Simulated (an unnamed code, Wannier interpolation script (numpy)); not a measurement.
# NbRu: Hall response under strain

How sensitive is the Hall response of NbRu to the lattice?

Main program and level: unnamed code; PBE, plane waves, spinors with spin–orbit coupling; Wannier interpolation.

Most raw output is cut from this account.

**1. The starting structure**

The structure is tetragonal, space group P4/mmm (No. 123). The conventional cell has a = 3.000 Å, b = 3.000 Å, c = 3.380 Å, α = 90.00°, β = 90.00°, γ = 90.00°. Nearest to Nb lie 8 Ru at 2.71 Å and 4 Nb at 3.00 Å. Nearest to Ru lie 8 Nb at 2.71 Å and 4 Ru at 3.00 Å. Farther neighbours are not listed.

The cell is taken from the Crystallography Open Database. 

**2. Self-consistent run, the unnamed code**

A spin Hall current needs spin–orbit coupling here, so the states are spinors from the start. The run fixes the density and the energy scale for the windows of the Wannier step. A path through the zone is solved too, as a test for the model.

The input, input.yaml:

```yaml
crystal:
  lattice:
    - [3.0, 0.0, 0.0]
    - [0.0, 3.0, 0.0]
    - [0.0, 0.0, 3.38]
  atoms:
    - { symbol: Nb, position: [0.0, 0.0, 0.0] }
    - { symbol: Ru, position: [0.5, 0.5, 0.5] }
kpoints:
  mp_grid: { grid: [7, 7, 6] }
  band_path:
    path:
      - [0.0, 0.0, 0.0]
      - [0.0, 0.5, 0.0]
      - [0.5, 0.5, 0.0]
      - [0.0, 0.0, 0.0]
      - [0.0, 0.0, 0.5]
      - [0.0, 0.5, 0.5]
    npoints: 15
scf:
  occupations: { method: fermi_dirac, width: 0.05 }
  n_extra_bands: 25
  max_iter: 120
hamiltonian:
  xc: pbe
magnetization:
  noncollinear: true
  spin_orbit: true
output:
  write_bands: true
  eigenvalues: true
checkpoint:
  write: ck
```

Command:

```
$ dft run input.yaml --threads 4 --pin off --max-ram 9216MiB --backend cpu --events-out ev --progress --plain --runs-dir out
```

The job ended after 4.1 s (4 threads of AMD EPYC 9R14 (Zen 4), shared host; peak memory 0.57 GiB).

This step gave:

```yaml
fermi_energy: 21.71 eV
```

The run, held to time reversal, converged; its Fermi energy lies at 21.71 eV on this program's zero.

**3. Overlaps and projections**

The dense sums are done on a tight-binding model made from this coarse mesh. The frozen window covers the Fermi energy, where the model has to be best; the outer window reaches high to give the trial orbitals states to project on.

Trial orbitals: Nb 5s, Nb 5p, Nb 4d, Ru 5s, Ru 5p and Ru 4d (36 spinor functions). The windows are counted from the Fermi energy of the run before: outer to 40.5 eV above it, frozen to 3.0 eV.

input.yaml, the sections that differ from step 2:

```yaml
kpoints:
  mp_grid: { grid: [7, 7, 6] }
checkpoint:
  read: ck
output:
  wannier:
    kmesh: [5, 5, 4]
    projections:
      - { species: Nb, l: s, shell: 5 }
      - { species: Nb, l: p, shell: 5 }
      - { species: Nb, l: d, shell: 4 }
      - { species: Ru, l: s, shell: 5 }
      - { species: Ru, l: p, shell: 5 }
      - { species: Ru, l: d, shell: 4 }
    seedname: w
    disentanglement: { window: [14.07, 62.24], frozen_window: [14.07, 24.71] }
# crystal, scf, hamiltonian, magnetization: as in step 2
```

Wall time 14 s (4 threads); peak memory 0.9 GiB; 45 s of CPU time.

The run warns that some states missed the solver's threshold; the test on the path below shows whether that reached the model.

The run wrote the overlaps, projections and energies for the next step.

**4. Interpolation on dense meshes**

The spin Berry curvature peaks sharply where spin–orbit coupling splits states near the Fermi energy, so the sum is repeated on finer meshes, and a temperature smooths the occupation step.

A script picks the subspace from the projections, lowers the spread by a short descent, and takes spin and orbital operators from the orthonormalised projections. Pairs of states closer than 0.02 eV are damped in the spin and orbital sums (the key broadening serves the optics alone). Meshes are rounded to multiples of the Wannier mesh, and the results are averaged over the point group, which imposes its zeros and equalities. The tops of the windows are set anew from the energies on the Wannier mesh. 

The input, berry.in:

```
seed = w
model = projections
fermi_energy = 21.71089
temperature = 300
threads = 4
electrons = 13
meshes = 25 25 20  50 50 40  70 70 56
reduce_mesh = true
outer_window = 14.07 60.57
frozen_window = 14.07 24.71
subspace_iterations = 15
spread_steps = 150
start = atomic
broadening = 0.1
bands_file = bands.tsv
path = 0 0 0  0 0.5 0  0.5 0.5 0  0 0 0  0 0 0.5  0 0.5 0.5
check_window = 1.5
```

Command:

```
$ python berry.py berry.in
```

Wall time 48 s (4 threads); peak memory 0.45 GiB.

The model follows the run's bands within 1.5 eV of the Fermi energy to 41 meV r.m.s. and 234 meV at worst, inside the 50 and 400 meV that were set as limits.

On the meshes from coarse to fine the spin Hall component z:xy at 300 K reads 34, 46 and 46 (hbar/e) S/cm. The last step changes it by under 1 %.

T = 300 K, mesh [70, 70, 56]. The spin Hall conductivity by shift of the Fermi energy, zero at the neutral filling; values in (hbar/e) S/cm:

```tsv
shift of the Fermi energy (eV)	z:xy	x:yz	y:zx
-1.50	-11.7	15.8	-15.8
-1.40	62.1	44.7	46.2
-1.30	-10.3	63.1	130
-1.20	-85	87.2	164
-1.10	-94.4	142	169
-1.00	-56.1	210	179
-0.90	-23.3	193	161
-0.80	-10	339	318
-0.65	21.9	553	525
-0.55	34.6	363	355
-0.45	34.9	236	220
-0.35	43.5	171	157
-0.25	51.1	125	101
-0.15	50.3	99.6	95.2
-0.05	42.8	86.8	92.7
0.00	46.1	78	104
0.05	43.9	61.4	110
0.15	35.4	42	70
0.25	73.9	22.6	49.7
0.35	94.7	11.8	26.5
0.45	133	-107	-96.5
0.55	108	-195	-175
0.65	138	-119	-135
0.80	591	60.4	61.2
0.90	623	80.1	97.1
1.00	531	18.7	73.8
1.10	428	-88	21.1
1.20	434	-133	-17
1.30	497	-138	-51.8
1.40	364	-126	-34
1.50	439	54.5	100
```

**5. The state with spin–orbit coupling, the unnamed code**

The cell is changed (volume strain +0.060, counted from the unstrained cell), and the chain is run anew.

The cell differs from the one that the last finished run ended in (a 3.000 → 3.059 Å, b 3.000 → 3.059 Å, c 3.380 → 3.446 Å).

input.yaml, the sections that differ from step 3:

```yaml
crystal:
  lattice:
    - [3.05883847, 0.0, 0.0]
    - [0.0, 3.05883847, 0.0]
    - [0.0, 0.0, 3.44629134]
  atoms:
    - { symbol: Nb, position: [0.0, 0.0, 0.0] }
    - { symbol: Ru, position: [0.5, 0.5, 0.5] }
kpoints:
  mp_grid: { grid: [7, 7, 6] }
  band_path:
    path:
      - [0.0, 0.0, 0.0]
      - [0.0, 0.5, 0.0]
      - [0.5, 0.5, 0.0]
      - [0.0, 0.0, 0.0]
      - [0.0, 0.0, 0.5]
      - [0.0, 0.5, 0.5]
    npoints: 15
output:
  write_bands: true
  eigenvalues: true
checkpoint:
  write: ck
# scf, hamiltonian, magnetization: as in step 3
```

Command:

```
$ dft run input.yaml --threads 4 --pin off --max-ram 9216MiB --backend cpu --events-out ev --progress --plain --runs-dir out
```

Run time: 4.3 s. Hardware: 4 threads; peak memory 0.58 GiB.

Read from the output:

```yaml
fermi_energy: 20.27 eV
```

The run, held to time reversal, converged; its Fermi energy lies at 20.27 eV on this program's zero.

**6. The Wannier set**

The Wannier step is made anew for this run.

Trial orbitals: Nb 5s, Nb 5p, Nb 4d, Ru 5s, Ru 5p and Ru 4d (36 spinor functions). The windows are counted from the Fermi energy of the run before: outer to 39.0 eV above it, frozen to 3.0 eV.

input.yaml, the sections that differ from step 5:

```yaml
kpoints:
  mp_grid: { grid: [7, 7, 6] }
checkpoint:
  read: ck
output:
  wannier:
    kmesh: [5, 5, 4]
    projections:
      - { species: Nb, l: s, shell: 5 }
      - { species: Nb, l: p, shell: 5 }
      - { species: Nb, l: d, shell: 4 }
      - { species: Ru, l: s, shell: 5 }
      - { species: Ru, l: p, shell: 5 }
      - { species: Ru, l: d, shell: 4 }
    seedname: w
    disentanglement: { window: [12.86, 59.25], frozen_window: [12.86, 23.27] }
# crystal, scf, hamiltonian, magnetization: as in step 5
```

The job ended after 15 s (4 threads; peak memory 0.9 GiB; 46 s of CPU time).

The run warns that some states missed the solver's threshold; the test on the path below shows whether that reached the model.

The run wrote the overlaps, projections and energies for the next step.

**7. Sums over the zone**

The script again builds its own model from the overlaps and sums it.

The input, berry.in:

```
seed = w
model = projections
fermi_energy = 20.26829
temperature = 300
threads = 4
electrons = 13
meshes = 20 20 16  45 45 36  70 70 56
reduce_mesh = true
outer_window = 12.86 58.12
frozen_window = 12.86 23.27
subspace_iterations = 15
spread_steps = 150
start = atomic
broadening = 0.1
bands_file = bands.tsv
path = 0 0 0  0 0.5 0  0.5 0.5 0  0 0 0  0 0 0.5  0 0.5 0.5
check_window = 1.5
```

Command:

```
$ python berry.py berry.in
```

Elapsed: 42 s, on 4 threads; peak memory 0.47 GiB.

The model follows the run's bands within 1.5 eV of the Fermi energy to 34 meV r.m.s. and 290 meV at worst, inside the 50 and 400 meV that were set as limits.

On the meshes from coarse to fine the spin Hall component z:xy at 300 K reads 39, 44 and 50 (hbar/e) S/cm. The last step changes it by about 11 %, so the sum is not converged.

**8. Self-consistent run, the unnamed code**

The cell is changed (volume strain -0.060, counted from the unstrained cell), and the chain is run anew.

The cell differs from the one that the last finished run ended in (a 3.059 → 2.939 Å, b 3.059 → 2.939 Å, c 3.446 → 3.311 Å).

input.yaml, the sections that differ from step 6:

```yaml
crystal:
  lattice:
    - [2.93875833, 0.0, 0.0]
    - [0.0, 2.93875833, 0.0]
    - [0.0, 0.0, 3.31100105]
  atoms:
    - { symbol: Nb, position: [0.0, 0.0, 0.0] }
    - { symbol: Ru, position: [0.5, 0.5, 0.5] }
kpoints:
  mp_grid: { grid: [7, 7, 6] }
  band_path:
    path:
      - [0.0, 0.0, 0.0]
      - [0.0, 0.5, 0.0]
      - [0.5, 0.5, 0.0]
      - [0.0, 0.0, 0.0]
      - [0.0, 0.0, 0.5]
      - [0.0, 0.5, 0.5]
    npoints: 15
output:
  write_bands: true
  eigenvalues: true
checkpoint:
  write: ck
# scf, hamiltonian, magnetization: as in step 6
```

Command:

```
$ dft run input.yaml --threads 4 --pin off --max-ram 9216MiB --backend cpu --events-out ev --progress --plain --runs-dir out
```

Elapsed: 3.9 s, on 4 threads; peak memory 0.56 GiB; 14 s of CPU time.

This step gave:

* Fermi energy: 23.34 eV

The run, held to time reversal, converged; its Fermi energy lies at 23.34 eV on this program's zero.

**9. The Wannier set**

Trial orbitals: Nb 5s, Nb 5p, Nb 4d, Ru 5s, Ru 5p and Ru 4d (36 spinor functions). The windows are counted from the Fermi energy of the run before: outer to 42.2 eV above it, frozen to 3.0 eV.

input.yaml, the sections that differ from step 8:

```yaml
kpoints:
  mp_grid: { grid: [7, 7, 6] }
checkpoint:
  read: ck
output:
  wannier:
    kmesh: [5, 5, 4]
    projections:
      - { species: Nb, l: s, shell: 5 }
      - { species: Nb, l: p, shell: 5 }
      - { species: Nb, l: d, shell: 4 }
      - { species: Ru, l: s, shell: 5 }
      - { species: Ru, l: p, shell: 5 }
      - { species: Ru, l: d, shell: 4 }
    seedname: w
    disentanglement:
      window: [15.46, 65.57]
      frozen_window: [15.46, 26.34]
      conv_tol: 1.0e-07
      mix: 1.0
    minimise: true
    conv_tol: 1.0e-05
    max_iter: 1500
    write_tb: true
# crystal, scf, hamiltonian, magnetization: as in step 8
```

Wall time 25 s (4 threads); peak memory 0.89 GiB.

Read from the output:

```yaml
gauge_invariant_spread: 31.97 Å²
total_spread: 37.79 Å²
line_searches_of_the_spread: 37
subspace_iterations: 964
mean_miss_of_frozen_states_between_mesh_points: 0.005050 eV
```

The run warns that some states missed the solver's threshold; the test on the path below shows whether that reached the model.

**10. Sums over the zone**

The input, berry.in:

```
seed = w
model = projections
fermi_energy = 23.33886
temperature = 300
threads = 4
electrons = 13
meshes = 20 20 16  40 40 32  65 65 52
reduce_mesh = true
outer_window = 15.46 63.46
frozen_window = 15.46 26.34
subspace_iterations = 15
spread_steps = 150
start = atomic
broadening = 0.1
bands_file = bands.tsv
path = 0 0 0  0 0.5 0  0.5 0.5 0  0 0 0  0 0 0.5  0 0.5 0.5
check_window = 1.5
```

Command:

```
$ python berry.py berry.in
```

The job ended after 38 s (4 threads; peak memory 0.52 GiB).

The model misses the run's bands near the Fermi energy by more than 50 meV r.m.s. or 400 meV, so its sums are not taken as properties.

Numbers from this step:

```
least singular value of the projections            : 0.02615
miss along the path near the Fermi energy, r.m.s.  : 0.05784 eV
miss along the path near the Fermi energy, largest : 0.3150 eV
```

**11. The runs together**

```tsv
run	spin Hall conductivity ((hbar/e) S/cm)	miss along the path near the Fermi energy, r.m.s. (eV)	core-minutes
unstrained	46	0.0410	4.4
volume strain +0.060	50	0.0337	4.1
```

The runs together, line x:yz. Table of spin Hall conductivity, x:yz by shift of the Fermi energy, zero at the neutral filling; values in (hbar/e) S/cm:

```tsv
shift of the Fermi energy (eV)	unstrained	volume strain +0.060
-1.50	15.8	-188
-1.40	44.7	9.5
-1.35	53.6	39.7
-1.25	74.2	59.9
-1.20	87.2	67.8
-1.10	142	97
-1.00	210	163
-0.95	205	202
-0.85	220	212
-0.75	468	290
-0.70	528	411
-0.60	475	500
-0.55	363	410
-0.45	236	256
-0.35	171	180
-0.30	146	153
-0.20	111	113
-0.10	90	93.2
-0.05	86.8	88.2
0.00	78	80
0.05	61.4	70.7
0.10	52.3	53.4
0.20	24.7	16.2
0.30	33.5	-3.5
0.35	11.8	-20.8
0.45	-107	-175
0.55	-195	-166
0.60	-166	-108
0.70	-60.1	19.3
0.75	9	48.7
0.85	83.5	66.4
0.95	59.2	8
1.00	18.7	-44.6
1.10	-88	-146
1.20	-133	-140
1.25	-137	-139
1.35	-149	-59
1.40	-126	53.3
1.50	54.5	185
```

The three components z:xy, x:yz and y:zx, in (ħ/e) S/cm:

```tsv
run	z:xy	x:yz	y:zx
unstrained	46	78	104
volume strain +0.060	50	80	113
```

**12. What came out**

```json
{"spin Hall conductivity z:xy, unstrained": "46 (hbar/e) S/cm", "spin Hall conductivity z:xy, volume strain +0.060": "50 (hbar/e) S/cm"}
```

The component that moves most, y:zx, spans 104 to 113 (ħ/e) S/cm over the 2 runs whose values stand, and z:xy spans 46 to 50. Atoms moved with the cell and were not relaxed. Only the intrinsic part is computed; wherever there are carriers, scattering adds side-jump and skew parts of either sign.

[Logs and program files are shortened in this print: banners, set-up blocks, solver, clock and traceback lines can be left out without a mark of their own.]

[Logs are printed without paths, hosts, clocks, repeated set-up lines and the standing remarks that a program may print on its own settings, such as how far it seeks lower states.]

[Hosts, paths, dates, database ids (printed as entryN), source tags and the programs' standing remarks are cut or masked in the printed files.]

[Where a cell is said to come from a database of computed structures, the database is the Materials Project.]

[Lattice constants of own cells that a recipe calls measured were typed without a cited source.]
